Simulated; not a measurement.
**CaSi2 with a Si vacancy: spectral function in the small cell's zone**

How much of the parent's band structure survives the defect in CaSi2 with a Si vacancy?

Program: an electronic-structure code. Level of theory: DFT, PBEsol, plane-wave PAW, default files, scalar-relativistic. Results are calculated unless marked as measured.

## 1. The host crystal

The structure is trigonal, space group R-3m (No. 166). Conventional cell: a = 3.838 Å, b = 3.838 Å, c = 15.836 Å, α = 90.00°, β = 90.00°, γ = 120.00°. Nearest to Ca lie 8 Si at 3.10 to 3.12 Å. Si has 3 Si at 2.41 Å and 4 Ca at 3.10 to 3.12 Å nearest. Farther neighbours are not listed.

## 2. The host crystal

The perfect host is the reference for the supercell.

input.yaml

```yaml
crystal:
  lattice:
    - [1.9191307342, 1.108010646, 5.2785132902]
    - [-1.9191307342, 1.108010646, 5.2785132902]
    - [0.0, -2.216021292, 5.2785132902]
  atoms:
    - { symbol: Ca, position: [0.0, 0.0, 0.0] }
    - { symbol: Si, position: [0.19683955, 0.19683955, 0.19683955] }
    - { symbol: Si, position: [0.80316045, 0.80316045, 0.80316045] }
kpoints:
  mp_grid: { grid: [8, 8, 8] }
scf:
  occupations: { method: fermi_dirac, width: 0.05 }
  n_extra_bands: 4
hamiltonian:
  xc: pbesol
  pseudopotentials: { kind: paw }
output:
  forces: true
  stress: true
```

Run with:

```
$ dft run input.yaml --threads 2 --pin off --max-ram 6144MiB --backend cpu --events-out ev --progress --plain --runs-dir out
```

Numbers of over 12 decimals in the logs are rounded to 6 here.

The log of the run:

```text
basis.fft_grid_basis auto: the FFT boxes are laid along the combinations [[1, 0, -1], [0, 1, -1], [0, 0, 1]] of the cell's own vectors, 3.838, 3.838 and 5.725 Å long. The dense box has 27×27×40 points. Along the cell's own vectors, as sized, it would have 40×40×40, 2.19 times as many. Of the 12 symmetry operations that the crystal satisfies within crystal.symmetry.tolerance (time reversal apart; of a slab, those that [...]
scf.n_extra_bands = 4 over 9 filled bands (N_el = 18.0): the run solves 13 bands
Engine: dft, aarch64-unknown-linux-gnu
Pseudopotentials: kind: paw
Pseudopotential: Ca, paw, valence charge 10, recommended cutoff 420 eV (normal), Ca.paw
Pseudopotential: Si, paw, valence charge 4, recommended cutoff 420 eV (normal), Si.paw
Functional definition: PBEsol
  exchange = pbesol_x
  correlation = pbesol_c
Crystal: 3 atoms, lattice volume = 67.346 Å³
Basis set: ecut = 420 eV, 1325 PW (Γ), FFT grids on a1−a3, a2−a3, a3, exchange–correlation on 54×54×80 points (8 copies of the dense FFT grid, shifted against one another)
Bands: 13, of which v1, the nominal top of the filled ones, is band 9 counted from 1 (8 counted from 0)
Symmetry: 12 space group operations
Space group: R-3m (ITA 166), of the structure as read, at distance tolerance 4.1e-5 Å
k-points: 65 of 512
Non-local potential: Ca, projectors of the file, l = 0: 3, l = 1: 2, l = 2: 2
Non-local potential: Si, projectors of the file, l = 0: 2, l = 1: 2, l = 2: 2
PAW form: soft (Blöchl's): semilocal exchange-correlation on the pseudo side does not see the compensation charge
PAW frozen core: Ca, regenerated for the run's functional, and the local potential with it (the file was generated under x = pbe(κ = 0.804, μ = 0.219515), c = pbe(β = 0.066725))
PAW frozen core: Si, regenerated for the run's functional, and the local potential with it (the file was generated under x = pbe(κ = 0.804, μ = 0.219515), c = pbe(β = 0.066725))
PAW one-centre angular grid: Ca, 110 points (default); XC on 64 Gauss nodes
PAW one-centre angular grid: Si, 110 points (default); XC on 64 Gauss nodes
Initial density: superposition of atomic densities (neutral atoms: chi_scale 0, normalization atom), corrected by the library's trained network
Initial wavefunctions: pseudopotential atomic-orbital guess
Functional: x = pbesol(κ = 0.804, μ = 0.123457), c = pbesol(β = 0.046)
SCF iter   1: F=—  HF=-3037.960246 eV  |F-HF|=—  |Δ(HF+E_count)|=         —  Δρ=2.46e-3  dr2=3.91e-3  ethr=1.77e-3  ⟨swp⟩=7.5  Hψ=6246  notcnv=0
preconditioner: auto → Kerker (q_TF=auto, 2.190 Å⁻¹)  [metal: Δε(μ)=0.027 eV  Ē_g=6.848 eV  σ=0.050 eV  W_gap=0.13  n_scr=14 (ndim 8)  ℏωp=14.3 eV  f_vac=0.000  D(μ)=0.91/eV (n_scr^D=2)]
SCF iter   2: F=—  HF=-3037.959895 eV  |F-HF|=—  |Δ(HF+E_count)|=   3.51e-4  Δρ=1.44e-3  dr2=1.44e-3  ethr=2.17e-5  ⟨swp⟩=2.2  Hψ=1681  notcnv=0
SCF iter   3: F=—  HF=-3037.959732 eV  |F-HF|=—  |Δ(HF+E_count)|=   1.63e-4  Δρ=2.58e-4  dr2=9.36e-5  ethr=8.02e-6  ⟨swp⟩=2.0  Hψ=1403  notcnv=0
SCF iter   4: F=—  HF=-3037.959725 eV  |F-HF|=—  |Δ(HF+E_count)|=   7.05e-6  Δρ=1.03e-4  dr2=2.14e-5  ethr=5.20e-7  ⟨swp⟩=1.8  Hψ=1040  notcnv=0
SCF iter   5: F=—  HF=-3037.959723 eV  |F-HF|=—  |Δ(HF+E_count)|=   2.84e-6  Δρ=2.12e-5  dr2=7.32e-7  ethr=1.19e-7  ⟨swp⟩=2.0  Hψ=1047  notcnv=0
SCF iter   6: F=-3037.959722 eV  HF=-3037.959722 eV  |F-HF|=3.28e-8  |Δ(HF+E_count)|=   6.18e-8  Δρ=5.39e-6  dr2=5.70e-8  ethr=5.56e-10  ⟨swp⟩=4.2  Hψ=2836  notcnv=0
SCF 1 converged in 6 iterations: F = -3037.959722 eV  dr2 = 5.70e-8
  greatest PAW one-centre occupation: 0.995 electrons in one spin orbital (limit 2), on the Ca atom at site 0 (counted from 0), in its partial waves of l = 0
SCF converged after 6 iterations
Free energy (F): -3037.959722 eV
Harris-Foulkes:  -3037.959722 eV  (|F-HF|=3.28e-8)
Internal energy: -3037.952440 eV  (E = F + TS)
E sigma→0 (E₀):  -3037.956081 eV
Entropy (-TS):   -0.007283 eV (-2.428 meV/atom)
Fermi energy:    7.234767 eV
--- Per-component energies (eV) ---
  E_band       = -128.079217
  E_kinetic    = 358.131028
  E_local      = -839.947666  (includes V_loc(G=0)·N_el)
  E_nonlocal   = 116.352308
  E_hartree    = 285.471560
  E_xc         = -245.217514
  E_vxc        = -264.032035  (∫ρ·V_xc dr)
  E_paw        = -1834.427252  (= ΣΔE_a)
  E_vpaw       = -69.529434  (= ΣTr[D̂ρ^β])
  E_aug_tail   = 0.000007  (compensation charges beyond the density's cutoff)
  E_ewald      = -878.496827
  E_core_change = 0.181916  (= ΣΔE_core)
  E_smearing   = -0.007283  (= −TS)
  E_closure    = -0.000000  (closes the sum)
  Σ components = -3037.959722   (vs F -3037.959722, Δ=0.00e0)
--- Forces (eV/Å), atoms counted from 1 ---
  atom   1  Ca     0.00000000    -0.00000000    -0.00000000
  atom   2  Si    -0.00000000     0.00000000     0.07265711
  atom   3  Si     0.00000000    -0.00000000    -0.07265711
  max |Σ_I F_I| component: 1.85e-17 eV/Å
--- Stress (GPa, compression-positive) ---
       -1.403023      -0.000000      -0.000000
       -0.000000      -1.403023       0.000000
       -0.000000       0.000000      -1.669121
  P = ⅓ Tr σ = -1.4917 GPa (-14.917 kbar)
```

Elapsed: 1.6 s, on 2 threads of Arm Neoverse V1, shared host; peak memory 0.34 GiB.

This step gave:

```yaml
free_energy: -3037.9597 eV
energy_at_zero_smearing: -3037.9561 eV
smearing_term_ts: 0.007283 eV
fermi_energy: 7.235 eV
symmetry_operations: 12
pressure: -1.492 GPa
```

The run ends at a pressure of -1.49 GPa, with forces up to 0.073 eV/Å.

## 3. Relaxing the atoms

System of this step: Ca8Si15. The cell holds 23 atoms: 8 Ca and 15 Si. Cell: a = 6.648 Å, b = 9.576 Å, c = 9.576 Å, α = 73.4°, β = 103.4°, γ = 76.6°. It derives from CaSi2. How the cell was made: vacancy; removed: Si. Nearest the centre at fractional (0.303, 0.670, 0.080): Si10 at 2.41 Å, Si15 at 2.41 Å, Si9 at 2.41 Å, Ca2 at 3.10 Å, Ca7 at 3.10 Å, Ca1 at 3.10 Å, Ca6 at 3.12 Å, Si17 at 3.84 Å.

Atoms near a foreign or missing neighbour move off the ideal sites, so they are relaxed first.

input.yaml

```yaml
crystal:
  lattice:
    - [0.0, 6.648063876, 0.0]
    - [-7.6765229368, 2.216021292, -5.2785132902]
    - [-7.6765229368, -2.216021292, 5.2785132902]
  atoms:
    - { symbol: Ca, position: [0.0, 0.75, 0.75] }
    - { symbol: Ca, position: [0.5, 0.875, 0.875] }
    - { symbol: Ca, position: [0.0, 0.5, 0.5] }
    - { symbol: Ca, position: [0.5, 0.625, 0.625] }
    - { symbol: Ca, position: [0.0, 0.25, 0.25] }
    - { symbol: Ca, position: [0.5, 0.375, 0.375] }
    - { symbol: Ca, position: [0.0, 0.0, 0.0] }
    - { symbol: Ca, position: [0.5, 0.125, 0.125] }
    - { symbol: Si, position: [0.19683955, 0.454740675, 0.045259325] }
    - { symbol: Si, position: [0.69683955, 0.579740675, 0.170259325] }
    - { symbol: Si, position: [0.19683955, 0.204740675, 0.795259325] }
    - { symbol: Si, position: [0.69683955, 0.329740675, 0.920259325] }
    - { symbol: Si, position: [0.19683955, 0.954740675, 0.545259325] }
    - { symbol: Si, position: [0.69683955, 0.079740675, 0.670259325] }
    - { symbol: Si, position: [0.19683955, 0.704740675, 0.295259325] }
    - { symbol: Si, position: [0.69683955, 0.829740675, 0.420259325] }
    - { symbol: Si, position: [0.80316045, 0.545259325, 0.954740675] }
    - { symbol: Si, position: [0.80316045, 0.295259325, 0.704740675] }
    - { symbol: Si, position: [0.30316045, 0.420259325, 0.829740675] }
    - { symbol: Si, position: [0.80316045, 0.045259325, 0.454740675] }
    - { symbol: Si, position: [0.30316045, 0.170259325, 0.579740675] }
    - { symbol: Si, position: [0.80316045, 0.795259325, 0.204740675] }
    - { symbol: Si, position: [0.30316045, 0.920259325, 0.329740675] }
kpoints:
  mp_grid: { grid: [6, 4, 4] }
scf:
  occupations: { method: fermi_dirac, width: 0.05 }
  n_extra_bands: 24
hamiltonian:
  xc: pbesol
  pseudopotentials: { kind: paw }
output:
  forces: true
relax:
  f_tol: 0.04
  max_steps: 40
```

The log of the run:

```text
[...]
Crystal: 23 atoms, lattice volume = 538.767 Å³
Basis set: ecut = 420 eV, 10503 PW (Γ), exchange–correlation on 90×144×144 points (8 copies of the dense FFT grid, shifted against one another)
Bands: 94, of which v1, the nominal top of the filled ones, is band 70 counted from 1 (69 counted from 0)
Symmetry: 2 space group operations
[...]
k-points: 34 of 96 (time reversal used)
[...]
SCF iter   1: F=—  HF=-23679.530926 eV  |F-HF|=—  |Δ(HF+E_count)|=         —  Δρ=3.06e-3  dr2=1.11e-1  ethr=1.77e-3  ⟨swp⟩=8.2  Hψ=15384  notcnv=0  defer=225
[...]
SCF iter   6: F=-23679.513554 eV  HF=-23679.513555 eV  |F-HF|=1.33e-6  |Δ(HF+E_count)|=   1.57e-6  Δρ=1.10e-5  dr2=2.38e-6  ethr=1.50e-8  ⟨swp⟩=2.0  Hψ=9107  notcnv=0
SCF 1 converged in 6 iterations: F = -23679.513554 eV  dr2 = 2.38e-6
[...]
relax step   1: F+E_penalty+E_count = -23679.51355407 eV  Δ(F+E_penalty+E_count) = +0.000e0 eV  max|allowed force component| = 3.815e-1 eV/Å  Δτ_max = 0.0000 Å  (6 SCF iters, dr2 threshold 4.00e-5 eV, accepted)
[...]
iter 1 solved again at ethr=1.96e-4 eV; its pass at ethr=3.10e-3 eV (dr2=2.75e-1 eV) is discarded
[...]
SCF iter   6: F=-23679.565449 eV  HF=-23679.565449 eV  |F-HF|=7.21e-7  |Δ(HF+E_count)|=   3.31e-7  Δρ=1.59e-5  dr2=2.56e-6  ethr=6.50e-9  ⟨swp⟩=4.0  Hψ=9250  notcnv=0
SCF 2 converged in 6 iterations: F = -23679.565449 eV  dr2 = 2.56e-6
relax step   2: F+E_penalty+E_count = -23679.56544871 eV  Δ(F+E_penalty+E_count) = -5.189e-2 eV  max|allowed force component| = 1.532e-1 eV/Å  Δτ_max = 0.1277 Å  (6 SCF iters, dr2 threshold 9.10e-6 eV, accepted)
SCF iter   1: F=—  HF=-23679.586879 eV  |F-HF|=—  |Δ(HF+E_count)|=         —  Δρ=1.36e-3  dr2=3.25e-2  ethr=2.04e-4  ⟨swp⟩=5.4  Hψ=7646  notcnv=0  defer=343
[...]
SCF iter   7: F=-23679.579150 eV  HF=-23679.579150 eV  |F-HF|=5.64e-9  |Δ(HF+E_count)|=   1.79e-8  Δρ=1.31e-6  dr2=1.89e-8  ethr=7.14e-11  ⟨swp⟩=4.0  Hψ=9044  notcnv=0
SCF 3 converged in 7 iterations: F = -23679.579150 eV  dr2 = 1.89e-8
relax step   3: F+E_penalty+E_count = -23679.57915000 eV  Δ(F+E_penalty+E_count) = -1.370e-2 eV  max|allowed force component| = 2.504e-2 eV/Å  Δτ_max = 0.0495 Å  (7 SCF iters, accepted)
SCF converged after 7 iterations
Free energy (F): -23679.579150 eV
[...]
Internal energy: -23679.504678 eV  (E = F + TS)
E sigma→0 (E₀):  -23679.541914 eV
Entropy (-TS):   -0.074472 eV (-3.238 meV/atom)
Fermi energy:    6.742694 eV
[...]
--- Forces (eV/Å), atoms counted from 1 ---
  atom   1  Ca    -0.00381372    -0.01129590    -0.00302542
  atom   2  Ca     0.00000000     0.00711690     0.00272594
  atom   3  Ca    -0.00933441    -0.00871019     0.00507327
  atom   4  Ca     0.00005233     0.00856535     0.00674576
  atom   5  Ca     0.00933441    -0.00871019     0.00507327
  atom   6  Ca     0.00000000     0.00197346    -0.00552703
  atom   7  Ca     0.00381372    -0.01129590    -0.00302542
  atom   8  Ca    -0.00005233     0.00856535     0.00674576
  atom   9  Si     0.01263689     0.02359875    -0.02503876
  atom  10  Si     0.00000000     0.01882019    -0.01771196
  atom  11  Si     0.01163740    -0.00045940    -0.00957163
  atom  12  Si    -0.00260273    -0.00551074     0.00025065
  atom  13  Si    -0.01163740    -0.00045940    -0.00957163
  atom  14  Si     0.00000000     0.00309493    -0.00200678
  atom  15  Si    -0.01263689     0.02359875    -0.02503876
  atom  16  Si     0.00260273    -0.00551074     0.00025065
  atom  17  Si    -0.01182451    -0.00368949     0.01389321
  atom  18  Si     0.00979426     0.00134395     0.00222789
  atom  19  Si    -0.00844388    -0.01687018     0.01539904
  atom  20  Si    -0.00979426     0.00134395     0.00222789
  atom  21  Si     0.00000000    -0.00498925     0.01063387
  atom  22  Si     0.01182451    -0.00368949     0.01389321
  atom  23  Si     0.00844388    -0.01687018     0.01539904
  max |Σ_I F_I| component: 3.95e-5 eV/Å
--- Relaxed structure (3 steps of the walk, 3 accepted, 0 SCFs on fresh bases) ---
  F+E_penalty+E_count = -23679.57915000 eV   max|allowed force component| = 2.504e-2 eV/Å
  atoms:
    - { symbol: Ca, position: [-0.00371065, 0.744145, 0.746506] }
    - { symbol: Ca, position: [0.509687, 0.873713, 0.876287] }
    - { symbol: Ca, position: [0.000738282, 0.500022, 0.497166] }
    - { symbol: Ca, position: [0.497247, 0.624658, 0.624221] }
    - { symbol: Ca, position: [0.000738282, 0.252834, 0.249978] }
    - { symbol: Ca, position: [0.495707, 0.382633, 0.367367] }
    - { symbol: Ca, position: [-0.00371065, 0.00349381, 0.00585452] }
    - { symbol: Ca, position: [0.497247, 0.125779, 0.125342] }
    - { symbol: Si, position: [0.198660, 0.457440, 0.044282] }
    - { symbol: Si, position: [0.695593, 0.579946, 0.170054] }
    - { symbol: Si, position: [0.197876, 0.200464, 0.795821] }
    - { symbol: Si, position: [0.694048, 0.330751, 0.920092] }
    - { symbol: Si, position: [0.197876, 0.954179, 0.549536] }
    - { symbol: Si, position: [0.700950, 0.078193, 0.671807] }
    - { symbol: Si, position: [0.198660, 0.705718, 0.292560] }
    - { symbol: Si, position: [0.694048, 0.829908, 0.419249] }
    - { symbol: Si, position: [0.805370, 0.545154, 0.956762] }
    - { symbol: Si, position: [0.804025, 0.295274, 0.704822] }
    - { symbol: Si, position: [0.300098, 0.417820, 0.830410] }
    - { symbol: Si, position: [0.804025, 0.045178, 0.454726] }
    - { symbol: Si, position: [0.306201, 0.169610, 0.580390] }
    - { symbol: Si, position: [0.805370, 0.793238, 0.204846] }
    - { symbol: Si, position: [0.300098, 0.919590, 0.332180] }
```

Elapsed: 3.7 min, on 2 threads; peak memory 1.6 GiB; 7.4 min of CPU time.

Step by step:

```tsv
step	energy less that of the first step (eV)	largest force component (eV/Å)
1	0.0000	0.3815
2	-0.0519	0.1532
3	-0.0656	0.0250
```

The run keeps the 2 symmetry operations that it works with, so distortions that break them were not tested.

The atoms that moved most (Å):

```tsv
atom	dx	dy	dz	length
Ca6	0.000	0.005	-0.081	0.081
Ca7	-0.072	-0.030	0.012	0.079
Ca1	0.072	-0.030	0.012	0.079
Ca2	0.000	0.059	0.014	0.060
Si13	-0.029	-0.004	0.026	0.038
Si11	0.029	-0.004	0.026	0.038
Si23	-0.014	-0.027	0.016	0.035
Si19	0.014	-0.027	0.016	0.035
```

This step gave:

```yaml
free_energy: -23679.5792 eV
energy_at_zero_smearing: -23679.5419 eV
smearing_term_ts: 0.07447 eV
fermi_energy: 6.743 eV
symmetry_operations: 2
```

The relaxation ends 2.9 meV an atom lower, with a largest force component of 0.025 eV/Å.

(Part 1 of 2 ends here.)

[Logs are printed without paths, hosts, clocks, repeated set-up lines and the standing remarks that a program may print on its own settings, such as how far it seeks lower states.]

[Hosts, paths, dates, database ids (printed as entryN), source tags and the programs' standing remarks are cut or masked in the printed files.]

[Maps of the electrostatic potential energy from the program leave out the sawtooth potential of an applied field or a dipole correction, so their vacuum need not be flat; work functions include it.]
